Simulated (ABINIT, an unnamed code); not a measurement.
# BeSe (F-43m): G0W0 on several meshes in ABINIT, part 2 of 2

Aim: the GW shift of BeSe (F-43m) against the k mesh.

ABINIT 10.8.3.22 (patched build); PBE and many-body steps on it, plane waves. Known limits of the many-body steps: not at the basis limit; exchange with frozen shells missing; no spin-orbit coupling; coarse k mesh.

So far. Step 4 (4×4×4): The gap on the mesh goes from 2.54 eV to 4.21 eV, a correction of +1.68 eV. Step 5 (Empty states on the mesh, 6×6×6 mesh, 44 bands): On this mesh the gap is 2.536 eV.

The database entry behind the starting cell differs from later determinations by our own check (about 1.3 % short), so it need not match the best structure at ambient conditions.

### 7. 6×6×6

This step: G0W0 on PBE, plane waves, norm-conserving pseudopotentials.

run.abi reads:

```
acell 3*1.0 Angstrom
rprim 
  0.000000000000 2.535000000000 2.535000000000
  2.535000000000 -0.000000000000 2.535000000000
  2.535000000000 2.535000000000 -0.000000000000
ntypat 2
znucl 4 34
natom 2
typat 1 2
xred 
  0.000000000000 0.000000000000 0.000000000000
  0.250000000000 0.250000000000 0.250000000000
pp_dirpath "pseudos"
pseudos "Be.upf, Se.upf"
ecut 39
ngkpt 6 6 6
nshiftk 1
shiftk 0 0 0
kptopt 1
chksymbreak 0
istwfk *1
occopt 1
irdwfk 1
optdriver 4
nband 40
gwcalctyp 0
ecutsigx 39
symsigma 1
nkptgw 2
kptgw 
  0.0000000000 0.0000000000 0.0000000000
  0.5000000000 0.5000000000 0.0000000000
bdgw 
  8 14
  9 12
ecuteps 4.2
irdscr 1
ppmodel 1
indata_prefix "in"
outdata_prefix "out"
tmpdata_prefix "tmp"
```

Started as:

```console
$ abinit run.abi > log
```

Numbers of over 12 decimals in the logs are rounded to 6 here.

The log of the run:

```text
.Version 10.8.3.22 of ABINIT. v10.8.2 released Aug 2026.

 Symmetries : space group F-4 3 m (#216); Bravais cF (face-center cubic)
[... echo of the input left out ...]
== DATASET  1 ==================================================================
-   mpi_nproc: 1, omp_nthreads: -1 (-1 if OMP is not activated)

--- !DatasetInfo
iteration_state: {dtset: 1, }
dimensions: {natom: 2, nkpt: 16, mband: 40, nsppol: 1, nspinor: 1, nspden: 1, mpw: 2637, }
cutoff_energies: {ecut:  39.0, pawecutdg:  -1.0, }
electrons: {nelect:   2.00000000E+01, charge:   0.00000000E+00, occopt:   1.00000000E+00, tsmear:   1.00000000E-02, }

 SIGMA: Calculation of the GW corrections

 Based on a program developped by R.W. Godby, V. Olevano, G. Onida, and L. Reining.
 Incorporated in ABINIT by V. Olevano, G.-M. Rignanese, and M. Torrent.
.Using double precision arithmetic ; gwpc =  8

[... cell and pseudopotentials left out ...]
--------------------------------------------------------------------------------

 ==== K-mesh for the wavefunctions ====
 Number of points in the irreducible wedge :    16
[... list of points left out ...]
 Together with 24 symmetry operations and time-reversal symmetry
 yields   216 points in the full Brillouin Zone.

 ==== Q-mesh for screening function ====
 Number of points in the irreducible wedge :    16
[... list of points left out ...]
 Together with 24 symmetry operations and time-reversal symmetry
 yields   216 points in the full Brillouin Zone.

 vcoul_init : cutoff-mode = AUXILIARY_FUNCTION
 q-points for optical limit:   1
     1)      0.000010    0.000020    0.000030
 setmesh: FFT mesh size selected  =    40x   40x   40
          total number of points  =        64000

 Number of electrons calculated from density =   20.0000; Expected =   20.0000
[...]
number of omega for Sigma on real axis              0
 max omega for Sigma on real axis  [eV]           0.00
 zcut for avoiding poles [eV]                     0.10

 EPSILON^-1 parameters (SCR file):
 dimension of the eps^-1 matrix on file             89
 dimension of the eps^-1 matrix used                89
 number of plane-waves for wavefunctions          2637
 number of bands                                    40
 number of q-points in IBZ                          16
 number of frequencies                               2
 number of real frequencies                          1
 number of imag frequencies                          1

 matrix elements of self-energy operator (all in [eV])

 Perturbative Calculation

--- !SelfEnergy_ee
iteration_state: {dtset: 1, }
kpoint     : [   0.000,    0.000,    0.000, ]
spin       : 1
KS_gap     :    4.698
QP_gap     :    6.444
Delta_QP_KS:    1.746
data: !SigmaeeData |
     Band     E0 <VxcDFT>   SigX SigC(E0)      Z dSigC/dE  Sig(E)    E-E0       E
        8   4.095 -14.340 -17.931   2.061   0.813  -0.230 -15.584  -1.244   2.851
        9   4.095 -14.340 -17.931   2.061   0.813  -0.230 -15.584  -1.244   2.851
       10   4.095 -14.340 -17.931   2.061   0.813  -0.230 -15.584  -1.244   2.851
[...]
--- !SelfEnergy_ee
iteration_state: {dtset: 1, }
kpoint     : [   0.500,    0.500,    0.000, ]
spin       : 1
KS_gap     :    5.347
QP_gap     :    7.098
Delta_QP_KS:    1.752
data: !SigmaeeData |
     Band     E0 <VxcDFT>   SigX SigC(E0)      Z dSigC/dE  Sig(E)    E-E0       E
[...]
11   6.631  -9.457  -5.386  -3.510   0.830  -0.205  -8.991   0.466   7.097
       12   8.295 -10.279  -5.697  -3.671   0.824  -0.213  -9.528   0.751   9.046

== END DATASET(S) ==============================================================
================================================================================

 -outvars: echo values of variables after computation  --------
           etotal      0.0000000000E+00
            nband          40
             nkpt          16
          spgroup         216
 [... the other variables as echoed above ...]

 Calculation completed.
```

Numbers from this step:

| Property | Result |
| --- | --- |
| G0W0 gap on the points computed | 4.246 eV |
| starting gap on the mesh | 2.536 eV |
| k of the valence top | 0, 0, 0 |
| k of the conduction bottom | 0.5, 0.5, 0 |
| Z at the valence top | 0.813 |
| Z at the conduction bottom | 0.83 |
| least direct G0W0 gap on the computed points | 6.444 eV |

Against G0W0 in ABINIT (4×4×4 mesh, 40 bands, screening to 114.3 eV, Godby-Needs plasmon pole), the gap moves by +0.034 eV.

### 8. The runs together

```csv
run,mesh,bands,screening cutoff (eV),DFT gap (eV),gap on the mesh (eV),direct (eV),ε∞ used
4×4×4,4×4×4,40,114.3,2.536,4.212,6.422,6.90
6×6×6,6×6×6,40,114.3,2.536,4.246,6.444,5.85
```

### 9. Outcome

* 4×4×4: 4.212 eV
* 6×6×6: 4.246 eV
* known limits: not at the basis limit; exchange with frozen shells missing; no spin-orbit coupling; coarse k mesh

What this shows: 6×6×6: +0.034 eV against 4×4×4. Bands and cutoff are finite, so the gap is not at the basis limit. The miss can reach some tenths of an eV and take either sign; the mesh is an error of its own. In the G0W0 runs levels were corrected at 2 k points alone, so a gap called «on the mesh» is the least over those, and an edge elsewhere would be missed. The 4×4×4 mesh is coarse for this cell, which bears on the long-range parts of exchange and screening. The norm-conserving file of at least one element keeps a d shell over frozen s and p shells of the same row. Exchange with those shells is missing from the self-energy, an error of 0.3 to 0.9 eV in cases checked, whose sign depends on which edge lies on those atoms. The many-body steps are scalar-relativistic: spin-orbit coupling is not in them.

[Paths, hosts, dates, memory and timing lines, banners, echoed tables and standing remarks are left out of the program output.]

[Logs are printed without paths, hosts, clocks, repeated set-up lines and the standing remarks that a program may print on its own settings, such as how far it seeks lower states.]

[Runs of the session that timed out or met a known fault of the program may be left out.]

[Hosts, paths, dates, database ids (printed as entryN), source tags and the programs' standing remarks are cut or masked in the printed files.]

[G0W0 gaps are taken among the corrected bands and points alone; a level outside them can change the order at an edge.]

[Where the unnamed code stands beside ABINIT at settings called matched, ABINIT's density can come from a denser mesh and the files from another edition; pairs whose starting gaps differed by over 0.03 eV were left out, so agreement reads better than it is.]
